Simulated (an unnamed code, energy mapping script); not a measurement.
# Spin model of FeGe from collinear orders

Wanted: the magnetic order of FeGe, its couplings and an estimate of its ordering temperature, by PBE.

Program: the unnamed code. Level of theory: PBE, starting moments of 5.0 μB, broyden mixing with step 0.1; plane waves, collinear spin, no spin–orbit coupling. Results are calculated unless marked as measured.

In doubt: warnings of the run leave room for a lower electronic state (step 5), so energies may not be the lowest and differences between runs may mislead.

### Step 1. The starting structure

The structure is hexagonal, space group P6/mmm (No. 191). The conventional cell has a = 4.998 Å, b = 4.998 Å, c = 4.116 Å, α = 90.00°, β = 90.00°, γ = 120.00°. Fe has 6 Ge at 2.50 to 2.51 Å and 4 Fe at 2.50 Å nearest. Nearest to Ge lie 6 Fe at 2.50 Å. Nearest to Ge lie 6 Fe at 2.51 Å. Farther neighbours are not listed.

The cell comes from a database of computed structures, and need not be the one that the compound takes in experiment.

A plain semilocal functional is the cheapest rung. It tends to spread open shells too far. Settings are also changed on purpose: starting moments of 5.0 μB, broyden mixing with step 0.1.

### Step 2. Order 1: parallel, cell A of 6 atoms

The parallel order is the zero of energy for this cell and mesh.

File input.yaml:

```yaml
crystal:
  lattice:
    - [0.0, 0.0, 4.11576135]
    - [4.997602336, 0.0, 0.0]
    - [-2.498801168, 4.328050581, 0.0]
  atoms:
    - { symbol: Fe, position: [0.0, 0.5, 0.0], spin: 5.0 }
    - { symbol: Fe, position: [0.0, 0.5, 0.5], spin: 5.0 }
    - { symbol: Fe, position: [0.0, 0.0, 0.5], spin: 5.0 }
    - { symbol: Ge, position: [0.0, 0.0, 0.0] }
    - { symbol: Ge, position: [0.5, 0.333333333, 0.666666667] }
    - { symbol: Ge, position: [0.5, 0.666666667, 0.333333333] }
magnetization:
  spin_polarized: true
kpoints:
  mp_grid: { grid: [7, 7, 7] }
hamiltonian:
  xc: pbe
scf:
  occupations: { method: fermi_dirac, width: 0.1 }
  mixing: { algorithm: broyden, beta: 0.1 }
output:
  eigenvalues: true
```

Started as:

```sh
dft run input.yaml --threads 4 --pin off --max-ram 14336MiB --backend cpu --events-out ev --progress --plain --runs-dir out
```

Numbers of over 12 decimals in the logs are rounded to 6 here.

Log:

```text
Warning: where an SCF of this run starts from atoms to list the orders of its open shells, Fe (sites 0, 1, 2, from 0) starts with 4.00 μB on its 3d shell, in the place of the 5.00 μB that the deck gives it: its open shells can hold no more by Hund's first rule. To start from spheres of the given moment, type scf.initial_density.shell_occupations: []
Engine: dft, aarch64-unknown-linux-gnu
Pseudopotentials: kind: paw
Pseudopotential: Fe, paw, valence charge 16, recommended cutoff 420 eV (normal), Fe.paw
Pseudopotential: Ge, paw, valence charge 14, recommended cutoff 420 eV (normal), Ge.paw
Functional definition: PBE
  parameter kappa = 0.804
  parameter beta = 0.066725
  exchange = pbe_x(kappa = kappa, mu = beta*pi^2/3)
  correlation = pbe_c(beta = beta)
Crystal: 6 atoms, lattice volume = 89.023 Å³
Basis set: ecut = 420 eV, 1699 PW (Γ)
Bands: 63, of which v1, the nominal top of the filled ones, is band 45 counted from 1 (44 counted from 0)
Symmetry: 24 space group operations
Space group: P6/mmm (ITA 191), of the structure as read, at distance tolerance 4.5e-5 Å
Magnetic group: BNS 191.233 (UNI 1463), of the structure as read, at distance tolerance 4.5e-5 Å
k-points: 32 of 343
Non-local potential: Fe, projectors of the file, l = 0: 3, l = 1: 2, l = 2: 3, l = 3: 1
Non-local potential: Ge, projectors of the file, l = 0: 2, l = 1: 2, l = 2: 3, l = 3: 1
PAW form: soft (Blöchl's): semilocal exchange-correlation on the pseudo side does not see the compensation charge
PAW one-centre angular grid: Fe, 590 points (default); XC on 64 Gauss nodes
PAW one-centre angular grid: Ge, 590 points (default); XC on 64 Gauss nodes
Initial density: superposition of atomic densities (chi_scale 0.1, normalization cell)
Starting moments: Σ|m| = 15 μB on 3 of 6 sites
Initial wavefunctions: pseudopotential atomic-orbital guess
Functional: x = pbe(κ = 0.804, μ = 0.219515), c = pbe(β = 0.066725)
SCF iter   1: F=—  HF=-26326.927694 eV  |F-HF|=—  |Δ(HF+E_count)|=         —  Δρ=1.48e-1 (↑1.48e-1 ↓1.15e-1)  dr2=3.37e0  dr2_m=1.37e1  M=5.305 μB ∫|m|=6.206 μB  β_m=0.18  ethr=3.10e-3  ⟨swp⟩=5.9  Hψ=14103  notcnv=0  defer=22
Mixer restart at iter 1: flushing history
preconditioner: auto → Kerker (q_TF=auto, 2.733 Å⁻¹)  [metal: Δε(μ)=0.023 eV  Ē_g=18.448 eV  σ=0.100 eV  W_gap=0.06  n_scr=26 (ndim 8)  ℏωp=32.0 eV  f_vac=0.002  D(μ)=5.15/eV (n_scr^D=46)]
spin=Collinear: Kerker preconditioning applied to the charge; magnetization (m = ρ↑ − ρ↓) channel mixes plain (no charge-response kernel on spin).
SCF iter   2: F=—  HF=-26326.750984 eV  |F-HF|=—  |Δ(HF+E_count)|=   1.77e-1  Δρ=1.24e-1 (↑1.24e-1 ↓1.03e-1)  dr2=3.02e0  dr2_m=1.00e1  M=5.089 μB ∫|m|=6.004 μB  β_m=0.40  ethr=3.10e-3  ⟨swp⟩=1.5  Hψ=4737  notcnv=0  defer=31  κ⁻¹=1.0e0(r=1)
SCF iter   3: F=—  HF=-26326.457666 eV  |F-HF|=—  |Δ(HF+E_count)|=   2.93e-1  Δρ=4.00e-2 (↑1.61e-2 ↓4.00e-2)  dr2=3.74e0  dr2_m=4.12e-1  M=3.987 μB ∫|m|=4.834 μB  β_m=0.15  ethr=3.10e-3  ⟨swp⟩=2.0  Hψ=4791  notcnv=0  defer=389  κ⁻¹=2.5e-4(r=2)
SCF iter   4: F=—  HF=-26326.951651 eV  |F-HF|=—  |Δ(HF+E_count)|=   4.94e-1  Δρ=3.87e-2 (↑2.09e-2 ↓3.87e-2)  dr2=1.26e0  dr2_m=5.13e-1  M=3.459 μB ∫|m|=4.003 μB  β_m=0.16  ethr=3.10e-3  ⟨swp⟩=2.9  Hψ=7186  notcnv=0  defer=410  κ⁻¹=4.7e-5(r=3)
SCF iter   5: F=—  HF=-26326.971126 eV  |F-HF|=—  |Δ(HF+E_count)|=   1.95e-2  Δρ=3.80e-2 (↑2.04e-2 ↓3.80e-2)  dr2=1.27e0  dr2_m=4.83e-1  M=3.473 μB ∫|m|=4.020 μB  β_m=0.40  ethr=1.41e-3  ⟨swp⟩=1.0  Hψ=4552  notcnv=0  defer=410  κ⁻¹=3.8e-6(r=4)
SCF iter   6: F=—  HF=-26327.285749 eV  |F-HF|=—  |Δ(HF+E_count)|=   3.15e-1  Δρ=3.77e-2 (↑1.29e-2 ↓3.77e-2)  dr2=9.31e-1  dr2_m=3.06e-1  M=3.844 μB ∫|m|=4.206 μB  β_m=0.40  ethr=1.41e-3  ⟨swp⟩=2.0  Hψ=5350  notcnv=0  defer=410  κ⁻¹=2.6e-6(r=5)
SCF iter   7: F=—  HF=-26326.987018 eV  |F-HF|=—  |Δ(HF+E_count)|=   2.99e-1  Δρ=2.57e-2 (↑1.80e-2 ↓2.57e-2)  dr2=2.37e-1  dr2_m=3.57e-1  M=4.109 μB ∫|m|=4.512 μB  β_m=0.40  ethr=1.03e-3  ⟨swp⟩=2.2  Hψ=7216  notcnv=0  defer=419  κ⁻¹=2.1e-6(r=6)
SCF iter   8: F=—  HF=-26327.037560 eV  |F-HF|=—  |Δ(HF+E_count)|=         —  Δρ=1.39e-2 (↑8.73e-3 ↓1.39e-2)  dr2=1.27e-1  dr2_m=8.19e-2  M=4.220 μB ∫|m|=4.737 μB  β_m=0.40  ethr=2.64e-4  ⟨swp⟩=2.0  Hψ=4782  notcnv=0  defer=419
Mixer restart at iter 8: flushing history
[...]
SCF iter  22: F=—  HF=-26327.166945 eV  |F-HF|=—  |Δ(HF+E_count)|=   4.62e-5  Δρ=7.03e-5 (↑7.03e-5 ↓5.00e-5)  dr2=2.14e-6  dr2_m=1.76e-6  M=4.324 μB ∫|m|=5.011 μB  β_m=0.40  ethr=6.24e-9  ⟨swp⟩=2.0  Hψ=6916  notcnv=0  defer=410  κ⁻¹=2.6e-4(r=8)
SCF iter  23: F=—  HF=-26327.166942 eV  |F-HF|=—  |Δ(HF+E_count)|=   3.57e-6  Δρ=6.31e-5 (↑6.31e-5 ↓4.32e-5)  dr2=1.66e-6  dr2_m=1.33e-6  M=4.323 μB ∫|m|=5.012 μB  β_m=0.40  ethr=2.38e-9  ⟨swp⟩=1.3  Hψ=4100  notcnv=0  defer=410  κ⁻¹=1.2e-4(r=8)
SCF iter  24: F=—  HF=-26327.166937 eV  |F-HF|=—  |Δ(HF+E_count)|=   4.57e-6  Δρ=2.86e-5 (↑2.86e-5 ↓2.65e-5)  dr2=3.75e-7  dr2_m=4.60e-7  M=4.323 μB ∫|m|=5.013 μB  β_m=0.40  ethr=1.85e-9  ⟨swp⟩=2.0  Hψ=6928  notcnv=0  defer=410  κ⁻¹=1.2e-5(r=8)
SCF iter  25: F=—  HF=-26327.166943 eV  |F-HF|=—  |Δ(HF+E_count)|=   5.59e-6  Δρ=2.76e-5 (↑1.46e-5 ↓2.76e-5)  dr2=5.18e-7  dr2_m=2.43e-7  M=4.321 μB ∫|m|=5.014 μB  β_m=0.40  ethr=4.17e-10  ⟨swp⟩=2.9  Hψ=7469  notcnv=0  defer=410  κ⁻¹=5.3e-6(r=8)
SCF iter  26: F=—  HF=-26327.166942 eV  |F-HF|=—  |Δ(HF+E_count)|=   8.47e-7  Δρ=1.00e-5 (↑8.37e-6 ↓1.00e-5)  dr2=1.04e-7  dr2_m=1.10e-8  M=4.321 μB ∫|m|=5.014 μB  β_m=0.40  ethr=4.17e-10  ⟨swp⟩=2.0  Hψ=6016  notcnv=0  defer=410  κ⁻¹=3.7e-6(r=8)
SCF iter  27: F=—  HF=-26327.166939 eV  |F-HF|=—  |Δ(HF+E_count)|=   3.00e-6  Δρ=8.28e-6 (↑7.40e-6 ↓8.28e-6)  dr2=1.36e-7  dr2_m=8.26e-9  M=4.321 μB ∫|m|=5.013 μB  β_m=0.40  ethr=1.15e-10  ⟨swp⟩=2.1  Hψ=6619  notcnv=0  defer=410  κ⁻¹=6.5e-6(r=8)
SCF iter  28: F=—  HF=-26327.166938 eV  |F-HF|=—  |Δ(HF+E_count)|=   3.76e-7  Δρ=4.91e-6 (↑4.91e-6 ↓4.29e-6)  dr2=3.06e-8  dr2_m=4.28e-9  M=4.321 μB ∫|m|=5.013 μB  β_m=0.40  ethr=1.15e-10  ⟨swp⟩=2.0  Hψ=5672  notcnv=0  defer=410  κ⁻¹=5.7e-5(r=8)
SCF iter  29: F=—  HF=-26327.166938 eV  |F-HF|=—  |Δ(HF+E_count)|=   3.39e-8  Δρ=3.52e-6 (↑3.52e-6 ↓3.43e-6)  dr2=2.35e-8  dr2_m=1.74e-9  M=4.321 μB ∫|m|=5.012 μB  β_m=0.40  ethr=3.40e-11  ⟨swp⟩=2.0  Hψ=5197  notcnv=0  defer=410  κ⁻¹=1.7e-4(r=8)
SCF iter  30: F=—  HF=-26327.166939 eV  |F-HF|=—  |Δ(HF+E_count)|=   9.20e-8  Δρ=2.28e-6 (↑2.28e-6 ↓2.09e-6)  dr2=7.81e-9  dr2_m=1.29e-9  M=4.321 μB ∫|m|=5.012 μB  β_m=0.40  ethr=2.61e-11  ⟨swp⟩=2.0  Hψ=6089  notcnv=0  defer=410  κ⁻¹=6.0e-5(r=8)
SCF iter  31: F=-26327.166938 eV  HF=-26327.166938 eV  |F-HF|=1.05e-8  |Δ(HF+E_count)|=   7.83e-8  Δρ=2.89e-6 (↑2.89e-6 ↓2.31e-6)  dr2=1.74e-8  dr2_m=1.38e-9  M=4.321 μB ∫|m|=5.012 μB  ethr=8.67e-12  ⟨swp⟩=7.3  Hψ=16819  notcnv=0
SCF 1 converged in 31 iterations: F = -26327.166938 eV  dr2 = 1.74e-8
  greatest PAW one-centre occupation: 1.001 electrons in one spin orbital (limit 2), on the Fe atom at site 2 (counted from 0), in its partial waves of l = 1
this state was not tested for a lower state beside it, because the mixer in use, unlike msr1, does not test its closes by its own steps (another_mixer; see scf.mixing.algorithm and scf.lower_state_search)
SCF converged after 31 iterations
Magnetization: 4.3210 μB (47.1605 up, 42.8395 down)
Absolute magnetization: 5.0153 μB (∫|ρ↑−ρ↓|, with the PAW one-centre terms)
Spin contamination: 0.1346 ħ² per cell (⟨S²⟩ above its minimum at these occupations)
Per-site moments (μB) at R_I (Å): [(1.529240, 1.030755), (1.529240, 1.030755), (1.529240, 1.030755), (-0.072565, 1.030755), (-0.045063, 1.036698), (-0.045063, 1.036698)]
Free energy (F): -26327.166938 eV
Harris-Foulkes:  -26327.166938 eV  (|F-HF|=1.05e-8)
Internal energy: -26327.004064 eV  (E = F + TS)
E sigma→0 (E₀):  -26327.085501 eV
Entropy (-TS):   -0.162874 eV (-27.146 meV/atom)
Fermi energy:    14.345580 eV
--- Per-component energies (eV) ---
  E_band       = -1067.387028
  E_kinetic    = 1393.489197
  E_local      = -14362.716563  (includes V_loc(G=0)·N_el)
  E_nonlocal   = 1908.195160
  E_hartree    = 6240.103190
  E_xc         = -582.157704
  E_vxc        = -651.890931  (∫ρ·V_xc dr)
  E_paw        = -10158.115631  (= ΣΔE_a)
  E_vpaw       = -1834.685181  (= ΣTr[D̂ρ^β])
  E_aug_tail   = 0.003445  (compensation charges beyond the density's cutoff)
  E_ewald      = -10765.805157
  E_smearing   = -0.162874  (= −TS)
  E_closure    = 0.000000  (closes the sum)
  Σ components = -26327.166938   (vs F -26327.166938, Δ=0.00e0)
--- Band table (eV; the first three rows and the last of 64) ---
  k-point 0 ↑: bands = [... 41 lower, 12.8099, 12.8099, 13.0407, 13.0647, 13.0647, 14.0707, 14.5388, 15.5450, ... 14 higher]
  k-point 1 ↑: bands = [... 41 lower, 12.8224, 12.9640, 12.9645, 13.0592, 13.2661, 14.4606, 14.5496, 15.6443, ... 14 higher]
  k-point 2 ↑: bands = [... 41 lower, 12.6999, 12.7404, 13.0599, 13.1181, 13.8093, 14.6584, 14.8638, 16.0948, ... 14 higher]
  k-point 31 ↓: bands = [... 41 lower, 13.5567, 14.0590, 14.0702, 14.3879, 14.4861, 14.5131, 15.1485, 15.7201, ... 14 higher]
```

The job ended after 19 s (4 threads of Arm Neoverse V1, shared host; peak memory 0.62 GiB).

In the SCF lines HF is the Harris–Foulkes energy and dr2 the Hartree energy of the density residual, in eV; the loop may stop once dr2 is under the threshold and the program's other checks hold. Hψ counts applications of the Hamiltonian.

Spin moment in the sphere by atom:

```
atom  spin moment in the sphere (μB)
 Fe1                            1.53
 Fe2                            1.53
 Fe3                            1.53
 Ge4                           -0.07
 Ge5                           -0.05
 Ge6                           -0.05
```

The run ends ferromagnetic.

### Step 3. Order 2: uncompensated ++−, cell A of 6 atoms

This order reverses 2.67 of the 4 neighbours at 2.50 Å, counted for an average magnetic atom.

Changes to input.yaml since step 2:

```diff
@@ -8,3 +8,3 @@
     - { symbol: Fe, position: [0.0, 0.5, 0.5], spin: 5.0 }
-    - { symbol: Fe, position: [0.0, 0.0, 0.5], spin: 5.0 }
+    - { symbol: Fe, position: [0.0, 0.0, 0.5], spin: -5.0 }
     - { symbol: Ge, position: [0.0, 0.0, 0.0] }
```

Log:

```text
[...]
Crystal: 6 atoms, lattice volume = 89.023 Å³
Basis set: ecut = 420 eV, 1699 PW (Γ)
Bands: 63, of which v1, the nominal top of the filled ones, is band 45 counted from 1 (44 counted from 0)
Symmetry: 8 space group operations
[...]
k-points: 64 of 343
[...]
Starting moments: Σ|m| = 15 μB on 3 of 6 sites
[...]
SCF iter   1: F=—  HF=-26326.896351 eV  |F-HF|=—  |Δ(HF+E_count)|=         —  Δρ=1.48e-1 (↑1.48e-1 ↓1.36e-1)  dr2=3.38e0  dr2_m=1.58e1  M=1.754 μB ∫|m|=5.793 μB  β_m=0.18  ethr=3.10e-3  ⟨swp⟩=5.5  Hψ=28454  notcnv=0  defer=84
[...]
SCF iter  38: F=-26327.166938 eV  HF=-26327.166938 eV  |F-HF|=2.71e-8  |Δ(HF+E_count)|=   1.36e-8  Δρ=4.02e-6 (↑3.10e-6 ↓4.02e-6)  dr2=4.00e-8  dr2_m=2.84e-10  M=4.321 μB ∫|m|=5.013 μB  ethr=4.32e-12  ⟨swp⟩=7.4  Hψ=34522  notcnv=0
SCF 1 converged in 38 iterations: F = -26327.166938 eV  dr2 = 4.00e-8
[...]
SCF converged after 38 iterations
Magnetization: 4.3210 μB (47.1605 up, 42.8395 down)
Absolute magnetization: 5.0154 μB (∫|ρ↑−ρ↓|, with the PAW one-centre terms)
[...]
Per-site moments (μB) at R_I (Å): [(1.529266, 1.030755), (1.529266, 1.030755), (1.529279, 1.030755), (-0.072589, 1.030755), (-0.045063, 1.036698), (-0.045063, 1.036698)]
Free energy (F): -26327.166938 eV
[...]
Internal energy: -26327.004063 eV  (E = F + TS)
E sigma→0 (E₀):  -26327.085501 eV
Entropy (-TS):   -0.162875 eV (-27.146 meV/atom)
Fermi energy:    14.345545 eV
[...]
--- Band table (eV; the first three rows and the last of 128) ---
  k-point 0 ↑: bands = [... 41 lower, 12.8097, 12.8098, 13.0406, 13.0646, 13.0646, 14.0707, 14.5387, 15.5449, ... 14 higher]
  k-point 1 ↑: bands = [... 41 lower, 12.8223, 12.9639, 12.9644, 13.0591, 13.2660, 14.4605, 14.5495, 15.6443, ... 14 higher]
  k-point 2 ↑: bands = [... 41 lower, 12.6999, 12.7403, 13.0598, 13.1179, 13.8092, 14.6583, 14.8637, 16.0947, ... 14 higher]
  k-point 63 ↓: bands = [... 41 lower, 13.6313, 13.8928, 14.2032, 14.2895, 14.5117, 14.7097, 15.0253, 15.5191, ... 14 higher]
```

The job ended after 46 s (4 threads; peak memory 0.84 GiB).

Spin moment in the sphere by atom:

```
atom  spin moment in the sphere (μB)
 Fe1                            1.53
 Fe2                            1.53
 Fe3                            1.53
 Ge4                           -0.07
 Ge5                           -0.05
 Ge6                           -0.05
```

The run ends ferromagnetic, not as typed: a moment turned or collapsed in the SCF or in the program's search for a lower state.

### Step 4. Order 3: parallel, cell B of 12 atoms

A new cell needs its own zero of energy.

File input.yaml:

```yaml
crystal:
  lattice:
    - [-4.997602336, 0.0, 0.0]
    - [-2.498801168, 4.328050581, 4.11576135]
    - [-2.498801168, 4.328050581, -4.11576135]
  atoms:
    - { symbol: Fe, position: [0.5, 0.0, 0.0], spin: 5.0 }
    - { symbol: Fe, position: [0.5, 0.5, 0.5], spin: 5.0 }
    - { symbol: Fe, position: [0.5, 0.25, 0.25], spin: 5.0 }
    - { symbol: Fe, position: [0.5, 0.75, 0.75], spin: 5.0 }
    - { symbol: Fe, position: [0.0, 0.25, 0.25], spin: 5.0 }
    - { symbol: Fe, position: [0.0, 0.75, 0.75], spin: 5.0 }
    - { symbol: Ge, position: [0.0, 0.0, 0.0] }
    - { symbol: Ge, position: [0.0, 0.5, 0.5] }
    - { symbol: Ge, position: [0.666666667, 0.583333333, 0.083333334] }
    - { symbol: Ge, position: [0.666666667, 0.083333334, 0.583333333] }
    - { symbol: Ge, position: [0.333333333, 0.416666666, 0.916666666] }
    - { symbol: Ge, position: [0.333333333, 0.916666667, 0.416666667] }
magnetization:
  spin_polarized: true
kpoints:
  mp_grid: { grid: [7, 7, 7] }
hamiltonian:
  xc: pbe
scf:
  occupations: { method: fermi_dirac, width: 0.1 }
  mixing: { algorithm: broyden, beta: 0.1 }
output:
  eigenvalues: true
```

Log:

```text
[...]
Crystal: 12 atoms, lattice volume = 178.047 Å³
Basis set: ecut = 420 eV, 3447 PW (Γ)
Bands: 126, of which v1, the nominal top of the filled ones, is band 90 counted from 1 (89 counted from 0)
Symmetry: 16 space group operations
[...]
k-points: 64 of 343
[...]
Starting moments: Σ|m| = 30 μB on 6 of 12 sites
[...]
k-point 0 ↑: bands = [... 86 lower, 12.8240, 13.0171, 13.0298, 13.0550, 13.0760, 13.0765, 13.1304, 13.2799, ... 32 higher]
  k-point 1 ↑: bands = [... 86 lower, 12.8708, 13.0193, 13.0354, 13.0691, 13.0692, 13.1142, 13.2608, 13.3839, ... 32 higher]
  k-point 2 ↑: bands = [... 86 lower, 13.0058, 13.0146, 13.0258, 13.0609, 13.1503, 13.1545, 13.3454, 13.8198, ... 32 higher]
  k-point 63 ↓: bands = [... 86 lower, 14.2631, 14.4578, 14.5737, 14.6064, 14.6144, 15.0345, 15.0759, 15.2989, ... 32 higher]
[key lines of the parts left out:]
SCF converged after 31 iterations
Magnetization: 8.4832 μB (94.2416 up, 85.7584 down)
Free energy (F): -52654.333154 eV
Fermi energy:    14.347338 eV
```

It took 2.6 min on 4 threads; peak memory 2.2 GiB.

The run ends ferromagnetic. For each magnetic atom its energy differs from the parallel run of the first cell by 0.13 meV, an error that one common reference would have brought in.

### Step 5. Run 4 (compensated +−+−+−; cell B, 12 atoms)

This order reverses 1.33 of the 4 neighbours at 2.50 Å, counted for an average magnetic atom.

Changes to input.yaml since step 4:

```diff
@@ -7,7 +7,7 @@
     - { symbol: Fe, position: [0.5, 0.0, 0.0], spin: 5.0 }
-    - { symbol: Fe, position: [0.5, 0.5, 0.5], spin: 5.0 }
+    - { symbol: Fe, position: [0.5, 0.5, 0.5], spin: -5.0 }
     - { symbol: Fe, position: [0.5, 0.25, 0.25], spin: 5.0 }
-    - { symbol: Fe, position: [0.5, 0.75, 0.75], spin: 5.0 }
+    - { symbol: Fe, position: [0.5, 0.75, 0.75], spin: -5.0 }
     - { symbol: Fe, position: [0.0, 0.25, 0.25], spin: 5.0 }
-    - { symbol: Fe, position: [0.0, 0.75, 0.75], spin: 5.0 }
+    - { symbol: Fe, position: [0.0, 0.75, 0.75], spin: -5.0 }
     - { symbol: Ge, position: [0.0, 0.0, 0.0] }
```

Log:

```text
[...]
Crystal: 12 atoms, lattice volume = 178.047 Å³
Basis set: ecut = 420 eV, 3447 PW (Γ)
Bands: 126, of which v1, the nominal top of the filled ones, is band 90 counted from 1 (89 counted from 0)
Symmetry: 4 space group operations
[...]
k-points: 64 of 343 (time reversal used)
[...]
k-point 0 ↑: bands = [... 86 lower, 13.2815, 13.3019, 13.6990, 14.4335, 14.4593, 14.4606, 14.5161, 14.8943, ... 32 higher]
  k-point 1 ↑: bands = [... 86 lower, 13.2836, 13.4435, 13.7878, 14.4438, 14.4949, 14.5244, 14.5281, 14.8943, ... 32 higher]
  k-point 2 ↑: bands = [... 86 lower, 13.2826, 13.7344, 13.9775, 14.4634, 14.5537, 14.5908, 14.6230, 14.8933, ... 32 higher]
  k-point 63 ↓: bands = [... 86 lower, 13.3588, 13.5923, 13.9305, 14.2185, 14.2838, 14.4058, 14.6391, 15.0510, ... 32 higher]
[key lines of the parts left out:]
SCF converged after 31 iterations
Magnetization: 0.0000 μB (90.0000 up, 90.0000 down)
Free energy (F): -52653.985149 eV
Fermi energy:    14.302847 eV
```

The job ended after 6 min (4 threads; peak memory 2.3 GiB).

The run ends antiferromagnetic, 64.52 meV a magnetic atom above the parallel order of its cell (energies taken at zero occupation width, not the printed F).

### Step 6. Compensated +−+−−+ start in cell B (12 atoms)

Reversing part of the moments probes the couplings between the two sets.

Changes to input.yaml since step 5:

```diff
@@ -10,4 +10,4 @@
     - { symbol: Fe, position: [0.5, 0.75, 0.75], spin: -5.0 }
-    - { symbol: Fe, position: [0.0, 0.25, 0.25], spin: 5.0 }
-    - { symbol: Fe, position: [0.0, 0.75, 0.75], spin: -5.0 }
+    - { symbol: Fe, position: [0.0, 0.25, 0.25], spin: -5.0 }
+    - { symbol: Fe, position: [0.0, 0.75, 0.75], spin: 5.0 }
     - { symbol: Ge, position: [0.0, 0.0, 0.0] }
```

Log:

```text
Warning: where an SCF of this run starts from atoms to list the orders of its open shells, Fe (sites 0, 2, 5, from 0) starts with 4.00 μB on its 3d shell, in the place of the 5.00 μB that the deck gives it: its open shells can hold no more by Hund's first rule. To start from spheres of the given moment, type scf.initial_density.shell_occupations: []
[...]
Error: SIGTERM received: cancelled ahead of the end of the searches for a lower state and the checks behind the self-consistent cycle: the result that stood is reported, with what was made of it, and may lie above the state on which the run would have ended. A resume of <dir> goes on from the state saved last, or from a result that was left at `state.next`, and makes the searches and checks that nothing else bars: give the resume the same folder of runs
Name the folder of runs with --runs-dir
[key lines of the parts left out:]
SCF converged after 46 iterations
Magnetization: -0.0000 μB (90.0000 up, 90.0000 down)
Free energy (F): -52653.615281 eV
Fermi energy:    14.175477 eV
```

The job ended after 25 min (4 threads; peak memory 11 GiB).

The run was stopped unfinished when the time set aside for it ran out, so what it printed is not taken as a result.

[end of part 1 of 2]

[Logs and program files are shortened in this print: banners, set-up blocks, solver, clock and traceback lines can be left out without a mark of their own.]

[Logs are printed without paths, hosts, clocks, repeated set-up lines and the standing remarks that a program may print on its own settings, such as how far it seeks lower states.]

[Hosts, paths, dates, database ids (printed as entryN), source tags and the programs' standing remarks are cut or masked in the printed files.]

[Where a cell is said to come from a database of computed structures, the database is the Materials Project.]
